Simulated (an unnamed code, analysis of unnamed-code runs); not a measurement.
## Na2WO4 (Fd-3m):Na_i (8-fold void), thermodynamic levels from a 56-atom cell

Charge states of Na_i (8-fold void) in Na2WO4 (Fd-3m), set against the band edges. Model: a cell of 56 host atoms with 1 Na put in.

Main program and level: unnamed code; place-levels on PBEsol runs: charge-transition levels and formation energies with image-charge correction and potential alignment at the atomic sites.

## (1) The starting structure

The cell holds 57 atoms: 17 Na, 8 W and 32 O. Its edges and angles: a = 9.109 Å, b = 9.109 Å, c = 9.109 Å, α = 90.0°, β = 90.0°, γ = 90.0°. It derives from Na2WO4 (space group Fd-3m). Nearest the centre at fractional (0.250, 0.250, 0.250): Na57 at 0.00 Å, Na1 at 1.97 Å, Na13 at 1.97 Å, Na5 at 1.97 Å, Na9 at 1.97 Å, O41 at 2.16 Å, O45 at 2.16 Å, O49 at 2.16 Å.

Screening for the image-charge correction: ε∞ = 2.87, ε0 = 6.09, from a response run on this crystal (DFPT, PBEsol) at that run's own cell.

The cell's shortest repeat is 9.1 Å.

## (2) The runs of each charge state

A transition level is the Fermi level at which two charge states cost the same, so each charge needs its own total energy, at its own relaxed structure.

Each atom starts 0.05 Å or so off its site in a random direction: a symmetric start keeps its symmetry, and would miss off-centre moves and Jahn–Teller distortions. Forces are taken at the zone centre alone. The cell holds 1 electron more than the neutral one, with a uniform background that keeps it neutral on the whole.

The sampling was tested on the host first: at the k-points planned (1x1x1 Gamma-centred) its energy lies 0.003 eV an atom from the dense-mesh value, under the bound of 0.02 eV set for this test; that bounds the host's error, not the defect's.

One state's input; the others differ in charge, spin, start and seed, and in occupations where the table says so.

The input, qm1.relax_smeared/input.yaml:

```yaml
crystal:
  lattice:
    - [9.1091061, 0.0, 0.0]
    - [0.0, 9.1091061, 0.0]
    - [0.0, 0.0, 9.1091061]
  atoms:
    - { symbol: Na, position: [0.125, 0.375, 0.375] }
    - { symbol: Na, position: [0.125, 0.875, 0.875] }
    - { symbol: Na, position: [0.625, 0.375, 0.875] }
    - { symbol: Na, position: [0.625, 0.875, 0.375] }
    - { symbol: Na, position: [0.375, 0.125, 0.375] }
    - { symbol: Na, position: [0.375, 0.625, 0.875] }
    - { symbol: Na, position: [0.875, 0.125, 0.875] }
    - { symbol: Na, position: [0.875, 0.625, 0.375] }
    - { symbol: Na, position: [0.375, 0.375, 0.125] }
    - { symbol: Na, position: [0.375, 0.875, 0.625] }
    - { symbol: Na, position: [0.875, 0.375, 0.625] }
    - { symbol: Na, position: [0.875, 0.875, 0.125] }
    - { symbol: Na, position: [0.125, 0.125, 0.125] }
    - { symbol: Na, position: [0.125, 0.625, 0.625] }
    - { symbol: Na, position: [0.625, 0.125, 0.625] }
    - { symbol: Na, position: [0.625, 0.625, 0.125] }
    - { symbol: W, position: [0.25, 0.25, 0.75] }
    - { symbol: W, position: [0.25, 0.75, 0.25] }
    - { symbol: W, position: [0.75, 0.25, 0.25] }
    - { symbol: W, position: [0.75, 0.75, 0.75] }
    - { symbol: W, position: [0.0, 0.0, 0.5] }
    - { symbol: W, position: [0.0, 0.5, 0.0] }
    - { symbol: W, position: [0.5, 0.0, 0.0] }
    - { symbol: W, position: [0.5, 0.5, 0.5] }
    - { symbol: O, position: [0.36328797, 0.13671203, 0.63671203] }
    - { symbol: O, position: [0.36328797, 0.63671203, 0.13671203] }
    - { symbol: O, position: [0.86328797, 0.13671203, 0.13671203] }
    - { symbol: O, position: [0.86328797, 0.63671203, 0.63671203] }
    - { symbol: O, position: [0.13671203, 0.36328797, 0.63671203] }
    - { symbol: O, position: [0.13671203, 0.86328797, 0.13671203] }
    - { symbol: O, position: [0.63671203, 0.36328797, 0.13671203] }
    - { symbol: O, position: [0.63671203, 0.86328797, 0.63671203] }
    - { symbol: O, position: [0.13671203, 0.13671203, 0.86328797] }
    - { symbol: O, position: [0.13671203, 0.63671203, 0.36328797] }
    - { symbol: O, position: [0.63671203, 0.13671203, 0.36328797] }
    - { symbol: O, position: [0.63671203, 0.63671203, 0.86328797] }
    - { symbol: O, position: [0.36328797, 0.36328797, 0.86328797] }
    - { symbol: O, position: [0.36328797, 0.86328797, 0.36328797] }
    - { symbol: O, position: [0.86328797, 0.36328797, 0.36328797] }
    - { symbol: O, position: [0.86328797, 0.86328797, 0.86328797] }
    - { symbol: O, position: [0.38671203, 0.11328797, 0.11328797] }
    - { symbol: O, position: [0.38671203, 0.61328797, 0.61328797] }
    - { symbol: O, position: [0.88671203, 0.11328797, 0.61328797] }
    - { symbol: O, position: [0.88671203, 0.61328797, 0.11328797] }
    - { symbol: O, position: [0.11328797, 0.38671203, 0.11328797] }
    - { symbol: O, position: [0.11328797, 0.88671203, 0.61328797] }
    - { symbol: O, position: [0.61328797, 0.38671203, 0.61328797] }
    - { symbol: O, position: [0.61328797, 0.88671203, 0.11328797] }
    - { symbol: O, position: [0.11328797, 0.11328797, 0.38671203] }
    - { symbol: O, position: [0.11328797, 0.61328797, 0.88671203] }
    - { symbol: O, position: [0.61328797, 0.11328797, 0.88671203] }
    - { symbol: O, position: [0.61328797, 0.61328797, 0.38671203] }
    - { symbol: O, position: [0.38671203, 0.38671203, 0.38671203] }
    - { symbol: O, position: [0.38671203, 0.88671203, 0.88671203] }
    - { symbol: O, position: [0.88671203, 0.38671203, 0.88671203] }
    - { symbol: O, position: [0.88671203, 0.88671203, 0.38671203] }
  supercell: [1, 1, 1]
  defects: [{ interstitial: { symbol: Na, position: [0.25, 0.25, 0.25] } }]
total_charge: -1
basis:
  ecutwfc: 420
  xc_grid: 2
hamiltonian:
  xc: pbesol
kpoints:
  mp_grid: { grid: [1, 1, 1] }
scf:
  occupations: { method: fermi_dirac, width: 0.01 }
  max_iter: 60
output:
  forces: true
  charged_corrections: { epsilon: 2.87, static_epsilon: 6.09 }
relax:
  f_tol: 0.01
  max_steps: 80
  random_displacement: { amplitude: 0.05, seed: 763 }
checkpoint:
  write: "../qm1.relax_smeared.run"
  compress: false
  write_wavefunctions: true
  write_every: 100000
```

Command:

```bash
$ dft run input.yaml --threads 4 --pin off --max-ram 7536MiB --backend cpu --events-out ev --progress --plain --runs-dir out
```

The run of this state that the levels use, under PBEsol:

The input, qm1.point/input.yaml:

```yaml
crystal:
  checkpoint: "../qm1.relax_smeared.run"
  host: checkpoint
total_charge: -1
basis:
  ecutwfc: 420
  xc_grid: 2
hamiltonian:
  xc: pbesol
kpoints:
  mp_grid: { grid: [1, 1, 1] }
scf:
  occupations: { method: fermi_dirac, width: 0.01 }
  max_iter: 60
output:
  forces: true
  eigenvalues: true
  charged_corrections:
    epsilon: 2.87
    static_epsilon: 6.09
    defect_position: [0.25, 0.25, 0.25]
  eigenstates: { localisation: true }
  populations: true
  band_densities: [{ bands: [v1, v1] }, { bands: [c1, c1] }]
  write_density: true
  write_potential: true
  volumetric_format: npy
  elf: true
checkpoint:
  read: "../qm1.relax_smeared.run"
  write: "../qm1.point.run"
  compress: false
  write_wavefunctions: false
  write_every: 100000
```

Relaxations under PBEsol at the zone centre alone; times on 4 threads of Arm Neoverse V2, shared host:

```
charge  moment (μB)  occupations    outcome  steps  largest displacement against the far atoms (Å)     time
    −1            0  fermi-dirac  converged     32                                            2.32  2.3 min
     0            1  fermi-dirac  converged      6                                            0.40     54 s
    −1            2  fermi-dirac  converged     20                                            0.47  4.8 min
```

Single points under PBEsol at the zone centre alone; times on 4 threads of Arm Neoverse V2, shared host:

```
charge  moment (μB)  occupations    outcome   time
    −1            0  fermi-dirac  converged  3.7 s
     0            1  fermi-dirac  converged   12 s
    −1            2  fermi-dirac  converged   13 s
```

Distances (Å) from Na57 to the nearest atoms after relaxation with PBEsol:

```
charge  moment (μB)      1.      2.      3.      4.       5.       6.
    −1            0  O 2.12  O 2.18  O 2.21  O 2.37  Na 2.58  Na 2.85
    −1            2  O 2.14  O 2.14  O 2.14  O 2.14  Na 2.36  Na 2.36
     0            1  O 2.13  O 2.13  O 2.13  O 2.14  Na 2.37  Na 2.37
```

## (3) Placing the levels, PBEsol

A charged cell interacts with its images and the background, and its potential has another zero than the host's. place-levels removes the first by a point-charge model, screened by the static dielectric constant since the ions have relaxed around the charge, and the second by comparing potentials at atoms far from the defect.

The host is a run of the defect-free crystal in the same cutoffs, grids and k-points, so that basis and sampling errors cancel in part in the differences. Its band edges come from a run of the primitive cell that searches the zone for them. Chemical potentials are energies per atom of Na (bcc), run with the same functional and cutoff.

The input, levels.point.yaml:

```yaml
host:
  run: host.point.run
  levels_from: { run: edges.point.run }
states: [qm1.point.run, q0_M1.point.run, qm1_M2.point.run]
geometry_from:
  qm1.point.run: qm1.relax_smeared.run
  q0_M1.point.run: q0_M1.relax_smeared.run
  qm1_M2.point.run: qm1_M2.relax_smeared.run
  host.point.run: host.relax.run
chemical_potentials:
  Na:
    energy: -1475.868162
    dataset: "<sha256 of the dataset>"
epsilon: 2.87
static_epsilon: 6.09
vertical:
  - { from: qm1.point.run, to: qm1.point_neutral.run }
  - { from: qm1_M2.point.run, to: qm1_M2.point_neutral.run }
```

Command:

```bash
$ dft place-levels levels.point.yaml -- --threads 4 --pin off --max-ram 7536MiB
```

Numbers of over 12 decimals in the logs are rounded to 6 here.

The program printed:

```text
[... repeated set-up lines and file paths are left out, and long positions are rounded to six places ...]
(0/-1) 4.140 eV above the valence edge, 0.839 eV under the conduction edge
formation energy of charge 0: +3.328 eV with the Fermi level at the valence edge
formation energy of charge -1: +7.468 eV with the Fermi level at the valence edge
vertical -1 to 0: no energy, since no alignment is typed
  the change from vertical[0].from (qm1.point.run) to vertical[0].to (qm1.point_neutral.run): by its spins about the atoms it stands at 0.247 0.718 0.247, with an rms radius of about 2.2 Å (1.3 1.2 1.3 Å across the planes of the cell's vectors); [...]
vertical -1 to 0: no energy, since no alignment is typed
  the change from vertical[1].from (qm1_M2.point.run) to vertical[1].to (qm1_M2.point_neutral.run): by its potential at epsilon 2.87 it stands at 0.253 0.483 0.254, with an rms radius of about 5.0 Å (3.1 2.4 3.1 Å across the planes of the cell's vectors); [...]
  edges by pbesol of host.levels_from (edges.point.run), its mesh sampled to repeats of 32.21 Å (the valence edge -0.005 eV and the conduction edge -0.003 eV from those of the host's own run), gap 4.979 eV; the host is sampled to repeats of 9.11 Å
  the defect's cells are sampled to repeats of 9.11 Å, like sampling
  charge 0: +0.000 eV for its dipole among its images, +0.000 omitted
  charge -1: -125117.0703 eV with its correction of +0.317 eV, at epsilon 6.09, aligned at sites: +0.3867 eV, mean over 32 atomic sites at or beyond 4.55 Å from the defect at [0.2500, 0.2500, 0.2500], with +0.000000 for the charge's moments and without [...]
  charge -1: states[2] (qm1_M2.point.run) stands 1.184 eV higher, with a moment of 2.00 μB against 0.00
  states[2] (qm1_M2.point.run): levels filled in part (TS 0.002 eV): its energy is of no whole electron's
  of states[1] (q0_M1.point.run): its only k-point is the zone centre, where a defect's energies can be off by tenths of an eV or more: see "From the zone centre to a mesh" in the quickstart; [...]
  of states[0] (qm1.point.run): how wide its charge is, is not read beside other atoms or cores, and a band state would take no correction. [...]
  of states[2] (qm1_M2.point.run): it parts from the run at its places by a charge that spreads by about 3.1 Å along one vector (1.6 Å or more is wide), by its potential at epsilon 2.87, taken for that of held ions (one typed too small widens it), where the [...]
  of vertical[0].from (qm1.point.run): its only k-point is the zone centre, where a defect's energies can be off by tenths of an eV or more: see "From the zone centre to a mesh" in the quickstart
  of vertical[0].to (qm1.point_neutral.run): its only k-point is the zone centre, where a defect's energies can be off by tenths of an eV or more: see "From the zone centre to a mesh" in the quickstart; [...]
  vertical[1].from (qm1_M2.point.run): levels filled in part (TS 0.002 eV): its energy is of no whole electron's
  of vertical[1].from (qm1_M2.point.run): its only k-point is the zone centre, where a defect's energies can be off by tenths of an eV or more: see "From the zone centre to a mesh" in the quickstart; [...]
  of vertical[1].to (qm1_M2.point_neutral.run): its only k-point is the zone centre, where a defect's energies can be off by tenths of an eV or more: see "From the zone centre to a mesh" in the quickstart; stability_check_not_made
```

Run time: 0.28 s. Hardware: 4 threads of Arm Neoverse V2, shared host.

Levels between the charges placed, in eV above the valence top:

```
        gap (eV)  (0/−1)
PBEsol      4.98    4.14
```

Corrections by state:

```
charge  moment (μB)  image terms and alignment (eV)  band filling (eV)  ε used  over the lowest of its charge, as the program ranks them, band filling apart (eV)
     0          1.0                           0.000                  -       -                                                                              0.000
    −1          0.0                           0.317                  -    6.09                                                                              0.000
    −1          2.0                           0.011                  -    6.09                                                                              1.184
```

The charged structures listed were also run neutral, and place-levels reads from each pair, by the potential or the spins, how wide the charge is by which they differ; that can be the carrier of either run.

```
charge  rms radius (Å)  spread where it is widest against the cell (Å)  wide from (Å)  reading
    −1             2.2                                            1.30           1.58   narrow
```

The neutral runs of these pairs need not share the spin of the lowest neutral state, and very wide values only mean spread over the cell.

From the program's caveats on the states, each cut to its opening words:

- charge 0 (1 μB), −1, −1 (2 μB): its only k-point is the zone centre, where a defect's energies can be off by tenths of an eV or more
- charge 0 (1 μB): its alignment with the host at atomic sites is doubtful: the mean over the far sites moves by -0.0608 eV from their farther parts to their nearer, more than [...]
- charge 0 (1 μB), −1 (2 μB): flagged: stability check not made
- charge −1: how wide its charge is, is not read beside other atoms or cores, and a band state would take no correction
- charge −1: its alignment with the host at atomic sites is doubtful: the mean over the far sites moves by +0.1777 eV from their farther parts to their nearer, more than [...]
- charge −1: the far atoms show a dipole or second moment of the defect's charge, for which the correction takes or leaves out 0.335 eV: further moments aren't read, and [...]
- charge −1 (2 μB): it parts from the run at its places by a charge that spreads by about 3.1 Å along one vector (1.6 Å or more is wide), by its potential at epsilon 2.87, taken [...]
- charge −1 (2 μB): its alignment with the host at atomic sites is doubtful: the mean over the far sites moves by +0.0849 eV from their farther parts to their nearer, more than [...]
- charge −1 (2 μB): its moments differ from the host's by 1.7 Bohr magnetons in all (their sizes sum to 1.7), and by over 0.25 at 1 of the sites, 1 far from the defect: check that [...]
- charge −1 (2 μB): its moments are held at its close (magnetization.spin_locking), by a field of 0.119 eV a Bohr magneton, and its energy and levels are of the state that this [...]

Chemical potentials of the elements' reference phases, run alike. Formation energy by charge state (elemental references; gap 4.98 eV):

```
charge  at valence top (eV)  at conduction bottom (eV)  correction included (eV)
     0                 3.33                       3.33                      0.00
    −1                 7.47                       2.49                      0.32
```

(Fermi level (eV), lowest formation energy (eV)): (0.00, 3.33), (0.45, 3.33), (0.90, 3.33), (1.36, 3.33), (1.81, 3.33), (2.26, 3.33), (2.72, 3.33), (3.17, 3.33), (3.62, 3.33), (4.07, 3.33), (4.53, 2.94), (4.98, 2.49)

## (4) Results

```yaml
gap_of_the_host: 4.98 eV (PBEsol)
level_0_minus_1: 4.14 eV above the valence top
lowest_of_the_charges_placed_just_above_the_valence_top_0p02_ev: 0
lowest_of_the_charges_placed_just_below_the_conduction_bottom_0p02_ev: −1
lowest_formation_energy_at_mid_gap_of_the_charges_run_elemental_references: 3.33 eV
standing_of_these_levels: doubtful, see below
```

What this shows: Of the charges placed (−1 and 0), the lowest changes at 4.14 eV (0/−1) above the valence top, in a gap of 4.98 eV. A neutral run at a charged structure lies 0.37 eV below the neutral state placed. Unless it holds a band carrier, charge 0 isn't at its lowest here, and with that energy the steps would read (0/−1) 4.51 eV, which can change which charges are lowest. Charges above 0 and below −1 were not placed, so these runs say nothing of levels that involve them. States placed: 0 at 1 μB; −1 at 0 μB and 2 μB. Other spin states or structures, where not listed, weren't placed. At charge −1 the atom put in ends up to 2.3 Å from its starting place, so the name tells the start alone and the levels can join different sites. The program doubts the alignment of potentials for at least one state, a sign that the cell is small. Limits: sampling at the zone centre alone can move energies of charged and open-shell states by tenths of an eV or more in cells of this size; PBEsol makes the gap too small and tends to spread out bound carriers; where a gas molecule sets a chemical potential or the host's formation energy, its binding is uncorrected; spin–orbit coupling, which can matter with heavy atoms, is left out.

[Logs are printed without paths, hosts, clocks, repeated set-up lines and the standing remarks that a program may print on its own settings, such as how far it seeks lower states.]

[Hosts, paths, dates, database ids (printed as entryN), source tags and the programs' standing remarks are cut or masked in the printed files.]

[Where a table of states has a column of steps, it counts the stored structures, which are thinned; the runs took as many ionic steps or more.]

[A defect's name tells the site on which it was built; relaxed atoms can leave that site.]

[For some hosts the program warned that the k-mesh of the response run may be too coarse for force constants and the static dielectric constant; such warnings are not shown here.]
